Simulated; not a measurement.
# LaNiC2 (Amm2): Migdal–Eliashberg transition temperature

Wanted: λ, ω_log and Tc of LaNiC2 (Amm2). The cell shown first is a relaxed one, from steps not shown here.

Program: an electronic-structure code. Level of theory: DFT PBEsol, scalar-relativistic, plane waves, PAW. Results are calculated unless marked as measured.

**Measured values to reproduce.**

For LaNiC2 (Czochralski-grown high-purity single crystal, broad transition), “Unconventional superconductivity and an ambient-pressure magnetic quantum critical point in single-crystal LaNiC2” (2018, arxiv:1806.03818) gives, by magnetic penetration depth, tunnel diode oscillator: superconducting transition temperature (midpoint of diamagnetic transition) 3 K.

## Step 1: The cell after earlier relaxation steps

The structure is orthorhombic, space group Amm2 (No. 38). Conventional cell: a = 3.950 Å, b = 4.527 Å, c = 6.031 Å, α = 90.00°, β = 90.00°, γ = 90.00°. Nearest to La lie 8 C at 2.76 to 2.80 Å and 6 Ni at 3.07 to 3.08 Å. Ni has 4 C at 1.95 to 1.99 Å and 6 La at 3.07 to 3.08 Å nearest. Nearest to C lie 1 C at 1.37 Å and 2 Ni at 1.95 to 1.99 Å and 4 La at 2.76 to 2.80 Å. Farther neighbours are not listed.

## Step 2: Electron–phonon run: q 2×3×3, k 8×9×9, scattering 12×12×12

The run that gives the couplings also evaluates McMillan's and Allen and Dynes's formulas and, where asked, the Eliashberg equations, over a range of μ*.

Input file input.yaml:

```yaml
crystal:
  lattice:
    - [3.9499092668, 0.0, 0.0]
    - [0.0, 2.2636105367, 3.0156264844]
    - [0.0, -2.2636105367, 3.0156264844]
  atoms:
    - { symbol: La, position: [0.0, 0.0010607626, 0.0010607626] }
    - { symbol: Ni, position: [0.5, 0.6116286879, 0.6116286879] }
    - { symbol: C, position: [0.5, 0.4519587821, 0.1503507674] }
    - { symbol: C, position: [0.5, 0.1503507674, 0.4519587821] }
kpoints:
  mp_grid: { grid: [8, 9, 9] }
hamiltonian:
  xc: pbesol
scf:
  occupations: { method: methfessel_paxton, width: 0.2 }
output:
  eigenvalues: true
phonons:
  method: dfpt
  qmesh: [2, 3, 3]
  temperatures: { t_max: 1000, t_step: 50 }
  qpath:
    path:
      - [[0.0, 0.0, 0.0], [0.0, 0.5, 0.5]]
      - [[0.0, 0.0, 0.0], [0.5, 0.0, 0.0]]
    npoints: 6
  electrical_resistivity:
    mesh: [12, 12, 12]
    temperatures: [20.0, 50.0, 80.0, 100.0, 150.0, 200.0, 273.0, 300.0, 400.0, 500.0, 600.0, 800.0]
  superconductivity: { mesh: [12, 12, 12] }
```

Run with:

```
dft run input.yaml --threads 16 --pin off --max-ram 61440MiB --backend cuda --events-out ev --progress --plain --runs-dir out
```

Numbers of over 12 decimals in the logs are rounded to 6 here.

Output:

```text
Engine: dft, aarch64-unknown-linux-gnu
Pseudopotentials: kind: paw
Pseudopotential: La, paw, valence charge 11, recommended cutoff 420 eV (normal), La.paw
Pseudopotential: Ni, paw, valence charge 18, recommended cutoff 420 eV (normal), Ni.paw
Pseudopotential: C, paw, valence charge 4, recommended cutoff 420 eV (normal), C.paw
Functional definition: PBEsol
  exchange = pbesol_x
  correlation = pbesol_c
[...]
Crystal: 4 atoms, lattice volume = 53.926 Å³
Basis set: ecut = 420 eV, 1049 PW (Γ), exchange–correlation on 54×54×54 points (8 copies of the dense FFT grid, shifted against one another)
Bands: 23, of which v1, the nominal top of the filled ones, is band 19 counted from 1 (18 counted from 0)
Symmetry: 4 space group operations
k-points: 125 of 648 (time reversal used)
Non-local potential: La, projectors of the file, l = 0: 3, l = 1: 2, l = 2: 2, l = 3: 3
Non-local potential: Ni, projectors of the file, l = 0: 3, l = 1: 2, l = 2: 3, l = 3: 1
Non-local potential: C, projectors of the file, l = 0: 2, l = 1: 2, l = 2: 1
PAW form: soft (Blöchl's): semilocal exchange-correlation on the pseudo side does not see the compensation charge
PAW frozen core: La, regenerated for the run's functional, and the local potential with it (the file was generated under x = pbe(κ = 0.804, μ = 0.219515), c = pbe(β = 0.066725))
PAW frozen core: Ni, regenerated for the run's functional, and the local potential with it (the file was generated under x = pbe(κ = 0.804, μ = 0.219515), c = pbe(β = 0.066725))
PAW frozen core: C, regenerated for the run's functional, and the local potential with it (the file was generated under x = pbe(κ = 0.804, μ = 0.219515), c = pbe(β = 0.066725))
PAW one-centre angular grid: La, 590 points (default); XC on 64 Gauss nodes
PAW one-centre angular grid: Ni, 590 points (default); XC on 64 Gauss nodes
PAW one-centre angular grid: C, 110 points (default); XC on 64 Gauss nodes
Initial density: superposition of atomic densities (neutral atoms: chi_scale 0, normalization atom), corrected by the library's trained network
Initial wavefunctions: pseudopotential atomic-orbital guess
[...]
Functional: x = pbesol(κ = 0.804, μ = 0.123457), c = pbesol(β = 0.046)
SCF iter   1: F=—  HF=-12460.815994 eV  |F-HF|=—  |Δ(HF+E_count)|=         —  Δρ=2.16e-2  dr2=1.91e-1  ethr=1.77e-3  ⟨swp⟩=4.5  Hψ=11136  notcnv=0
preconditioner: auto → Kerker (q_TF=auto, 2.562 Å⁻¹)  [metal: Δε(μ)=0.004 eV  Ē_g=9.044 eV  σ=0.200 eV  W_gap=0.02  n_scr=16 (ndim 8)  ℏωp=26.3 eV  f_vac=0.000  D(μ)=2.24/eV (n_scr^D=20)]
SCF iter   2: F=—  HF=-12460.794395 eV  |F-HF|=—  |Δ(HF+E_count)|=   2.16e-2  S|Δr|=    0.00e0  Δρ=3.78e-3  dr2=9.45e-3  ethr=5.15e-4  ⟨swp⟩=2.5  Hψ=5130  notcnv=0
[...]
SCF iter  11: F=-12460.792480 eV  HF=-12460.792480 eV  |F-HF|=3.64e-12  |Δ(HF+E_count)|=  1.82e-11  S|Δr|=    0.00e0  Δρ=9.82e-8  dr2=6.68e-12  ethr=1.00e-12  ⟨swp⟩=5.6  Hψ=17076  notcnv=0
SCF 1 converged in 11 iterations: F = -12460.792480 eV  dr2 = 6.68e-12
  greatest PAW one-centre occupation: 1.001 electrons in one spin orbital (limit 2), on the Ni atom at site 1 (counted from 0), in its partial waves of l = 1
phonons: the bands overlap, so this run is a metal and interpolates without the dipole-dipole term. If the crystal is really an insulator or semiconductor, its LO-TO splitting is missing
[...]
NSCF: frozen V_eff on 125 k-points, pencils in batches of 32, up to order 92
[...]
NSCF: frozen V_eff on 125 k-points
[...]
DFPT response loops at q = (0, 0, 0) (fractional): preconditioner auto → Kerker (q_TF=auto, 2.562 Å⁻¹) (partly filled bands, converged f_vac=0.000); β = 1.00, the filter's whole step (`scf.mixing.beta` (0.50) is not read by the response loops under this deck's `scf.mixing.preconditioner`; to damp them name `kerker` or `kerker_dos`, under which they read `scf.mixing.beta`, and type it under 1.00, their step now; both keys bind the ground state too); Anderson in place of MSR1; while a model of the screening serves, it and β = 1 on shorter waves in the place of filter and β
[...]
NSCF: frozen V_eff on 125 k-points
[...]
SCF 2 converged in 11 iterations: F = -12460.792480 eV  dr2 = 6.72e-12
[...]
SCF converged after 11 iterations
[...]
Hall coefficient in a weak field at 50 K (a third of the trace): 3.898e-10 m³/C (as a tensor it moves by 13.5 % between the two finest meshes); by each state's relaxation time: 3.738e-10 m³/C; by a constant relaxation time: 1.507e-10 m³/C
  mean free path at 80 K (of a tensor a third of its trace): 21.9 nm by what each carries, 17.7 by the Fermi surface alone
  Hall coefficient in a weak field at 80 K (a third of the trace): 3.281e-10 m³/C (as a tensor it moves by 12.4 % between the two finest meshes); by each state's relaxation time: 3.117e-10 m³/C; by a constant relaxation time: 1.506e-10 m³/C
  mean free path at 100 K (of a tensor a third of its trace): 13.8 nm by what each carries, 11.3 by the Fermi surface alone
  Hall coefficient in a weak field at 100 K (a third of the trace): 3.187e-10 m³/C (as a tensor it moves by 12.1 % between the two finest meshes); by each state's relaxation time: 3.034e-10 m³/C; by a constant relaxation time: 1.507e-10 m³/C
  mean free path at 150 K (of a tensor a third of its trace): 6.47 nm by what each carries, 5.41 by the Fermi surface alone
  Hall coefficient in a weak field at 150 K (a third of the trace): 3.174e-10 m³/C (as a tensor it moves by 11.8 % between the two finest meshes); by each state's relaxation time: 3.040e-10 m³/C; by a constant relaxation time: 1.514e-10 m³/C
  mean free path at 200 K (of a tensor a third of its trace): 4.05 nm by what each carries, 3.43 by the Fermi surface alone
  Hall coefficient in a weak field at 200 K (a third of the trace): 3.198e-10 m³/C (as a tensor it moves by 11.2 % between the two finest meshes); by each state's relaxation time: 3.075e-10 m³/C; by a constant relaxation time: 1.524e-10 m³/C
  mean free path at 273 K (of a tensor a third of its trace): 2.61 nm by what each carries, 2.22 by the Fermi surface alone
  Hall coefficient in a weak field at 273 K (a third of the trace): 3.194e-10 m³/C (as a tensor it moves by 10.2 % between the two finest meshes); by each state's relaxation time: 3.080e-10 m³/C; by a constant relaxation time: 1.540e-10 m³/C
  mean free path at 300 K (of a tensor a third of its trace): 2.31 nm by what each carries, 1.97 by the Fermi surface alone
  Hall coefficient in a weak field at 300 K (a third of the trace): 3.181e-10 m³/C (as a tensor it moves by 9.7 % between the two finest meshes); by each state's relaxation time: 3.069e-10 m³/C; by a constant relaxation time: 1.546e-10 m³/C
  mean free path at 400 K (of a tensor a third of its trace): 1.64 nm by what each carries, 1.40 by the Fermi surface alone
  Hall coefficient in a weak field at 400 K (a third of the trace): 3.087e-10 m³/C (as a tensor it moves by 8.4 % between the two finest meshes); by each state's relaxation time: 2.980e-10 m³/C; by a constant relaxation time: 1.564e-10 m³/C
  mean free path at 500 K (of a tensor a third of its trace): 1.30 nm by what each carries, 1.10 by the Fermi surface alone
  Hall coefficient in a weak field at 500 K (a third of the trace): 2.935e-10 m³/C (as a tensor it moves by 7.4 % between the two finest meshes); by each state's relaxation time: 2.831e-10 m³/C; by a constant relaxation time: 1.574e-10 m³/C
  mean free path at 600 K (of a tensor a third of its trace): 1.09 nm by what each carries, 0.913 by the Fermi surface alone
  Hall coefficient in a weak field at 600 K (a third of the trace): 2.738e-10 m³/C (as a tensor it moves by 6.7 % between the two finest meshes); by each state's relaxation time: 2.637e-10 m³/C; by a constant relaxation time: 1.574e-10 m³/C
  mean free path at 800 K (of a tensor a third of its trace): 0.866 nm by what each carries, 0.696 by the Fermi surface alone
  Hall coefficient in a weak field at 800 K (a third of the trace): 2.254e-10 m³/C (as a tensor it moves by 5.4 % between the two finest meshes); by each state's relaxation time: 2.159e-10 m³/C; by a constant relaxation time: 1.548e-10 m³/C
  the resistivity times a path that all electrons share, by the Fermi surface of the deck's mesh alone (a third of the trace): 1.665e-15 Ω·m²
  not converged in the mesh (λ; λ_tr; the resistivity at 20 K by 45.52 %; the resistivity at 50 K by 15.88 %; the resistivity at 80 K by 14.58 %; the resistivity at 100 K by 13.93 %; the resistivity at 150 K by 13.15 %; the resistivity at 200 K by 12.89 %; the resistivity at 273 K by 12.75 %; the resistivity at 300 K by 12.73 %; the resistivity at 400 K by 12.78 %; the resistivity at 500 K by 12.92 %; the resistivity [...]
  vibrations of 18 cells: unjudged by the run; compare a larger repeat
  the changes of the potential over all sites missed a rigid shift's by 0.00 % (the site terms' by 0.00 %)
  at the force constants' own smearing the fine mesh and the k-points of their solves give squared frequencies that differ by 3.9 % of the larger at the most, at (-0.5, 0.3333, -0.3333)
--- Superconductivity: potentials and phonons of a 2×3×3 supercell ---
           mesh         λ    ħω_log (meV)  μ* declared at (meV)
       12×12×12    0.8378          25.045               40.111
          6×6×6    0.8953          24.739               39.754
          3×3×3    0.5213          27.847               38.634
  λ by the species' shares of the modes' patterns: La 0.2671, Ni 0.1423, C 0.4285
  with the Fermi level up to 169.9 meV (the hardest mode) off, states and modes as they are: density of states 0.8503 to 1.2767 /eV of one spin and cell, λ 0.4987 to 1.0473
  transition temperature on the deck's mesh (K), isotropic and anisotropic, restricted to the Fermi surface (FSR) and over the full bandwidth (FBW), and the last with the density of states resolved in a narrower window:
        μ*   McMillan   Allen–Dynes      iso. FSR      iso. FBW    aniso. FSR    aniso. FBW  narrow window
      0.08     16.798        17.886        16.365        16.367        17.082        16.730         16.757
      0.10     14.925        15.793        14.080        14.022        14.800        14.442         14.506
      0.12     13.116        13.806        11.996        11.855        12.714        12.323         12.435
      0.13     12.239        12.854        11.028        10.840        11.743        11.329         11.468
      0.14     11.382        11.928        10.109         9.871        10.821        10.379         10.545
      0.16      9.736        10.164         8.415         8.077         9.116         8.614          8.835
      0.20      6.753         7.006         5.592         5.075         6.251         5.635          5.952
  isotope coefficients −∂ln Tc/∂ln M under μ* = 0.13, the force constants as they are, of the isotropic transitions restricted to the Fermi surface and over the full bandwidth: La 0.174 and 0.175, Ni 0.090 and 0.091, C 0.164 and 0.169
  gaps at the Fermi level over the full bandwidth under μ* = 0.1, 3.610 K: 1.309 to 2.935 meV
  gaps at the Fermi level over the full bandwidth under μ* = 0.13, 2.832 K: 0.935 to 2.290 meV
  gaps at the Fermi level over the full bandwidth under μ* = 0.16, 2.153 K: 0.636 to 1.734 meV
  not converged in the mesh (λ, the transition temperature): between neighbouring meshes, the two finest first, λ moves by 6.86 % and 41.78 % and the anisotropic transition temperature over the full bandwidth at μ* = 0.13 by 15.33 % and 77.60 %; converged means that the two finest part by at most 2.00 % and 5.00 %
  vibrations of 18 cells: unjudged by the run; compare a larger repeat
  the changes of the potential over all sites missed a rigid shift's by 0.00 % (the site terms' by 0.00 %)
  at the force constants' own smearing the fine mesh and the k-points of their solves give squared frequencies that differ by 3.9 % of the larger at the most, at (-0.5, 0.3333, -0.3333)
```

Wall time 52 s (1 × NVIDIA GB200 with 16 threads of Arm Neoverse V2, shared host); peak memory 3.3 GiB.

Reading the cycles: dr2 is the Hartree energy of the density residual (eV), the measure of convergence; HF is the Harris–Foulkes estimate of the energy, which meets the free energy F at convergence.

This run has no spin polarisation, although Ni can carry a moment.

Numbers from this step:

```yaml
volume_per_atom: 13.48 Å³/atom
metallic_on_mesh: yes
gap_on_the_k_mesh: 0 eV
zero_point_energy: 0.2702 eV/cell
share_of_imaginary_modes_in_the_plain_interpolation_between_solved_wavevectors: 0
highest_frequency_solved_or_plainly_interpolated: 1355 cm⁻¹
debye_temperature_second_moment: 907 K
resistivity_at_300_k: 83.61 μΩ cm, mean of the axes
coupling_constant_lambda: 0.8378
density_of_states_at_the_fermi_level: 1.093 states/eV a spin and cell
log_mean_phonon_energy_omega_log: 25.05 meV
transport_coupling_constant_lambda_tr: 0.9139, 0.8154, 0.7753 (xx, yy, zz)
drude_plasma_energy: 3.624, 2.963, 2.871 eV (xx, yy, zz)
resistivity_times_mean_free_path: 11.94, 17.79, 20.22 × 10⁻¹⁶ Ω m² (xx, yy, zz)
second_moment_phonon_energy_omega: 40.11 meV
```

Transition temperatures:

```tsv
μ*	McMillan Tc (K)	Allen–Dynes Tc (K)	isotropic Fermi-surface Tc (K)	isotropic full bandwidth Tc (K)	anisotropic Fermi-surface Tc (K)	anisotropic full bandwidth Tc (K)	anisotropic narrow window Tc (K)
0.08	16.8	17.9	16.4	16.4	17.1	16.7	16.8
0.1	14.9	15.8	14.1	14	14.8	14.4	14.5
0.12	13.1	13.8	12	11.9	12.7	12.3	12.4
0.13	12.2	12.9	11	10.8	11.7	11.3	11.5
0.14	11.4	11.9	10.1	9.87	10.8	10.4	10.5
0.16	9.74	10.2	8.42	8.08	9.12	8.61	8.84
0.2	6.75	7.01	5.59	5.08	6.25	5.63	5.95
```

(Continued in part 2 of 2.)

[Logs are printed without paths, hosts, clocks, repeated set-up lines and the standing remarks that a program may print on its own settings, such as how far it seeks lower states.]

[Hosts, paths, dates, database ids (printed as entryN), source tags and the programs' standing remarks are cut or masked in the printed files.]
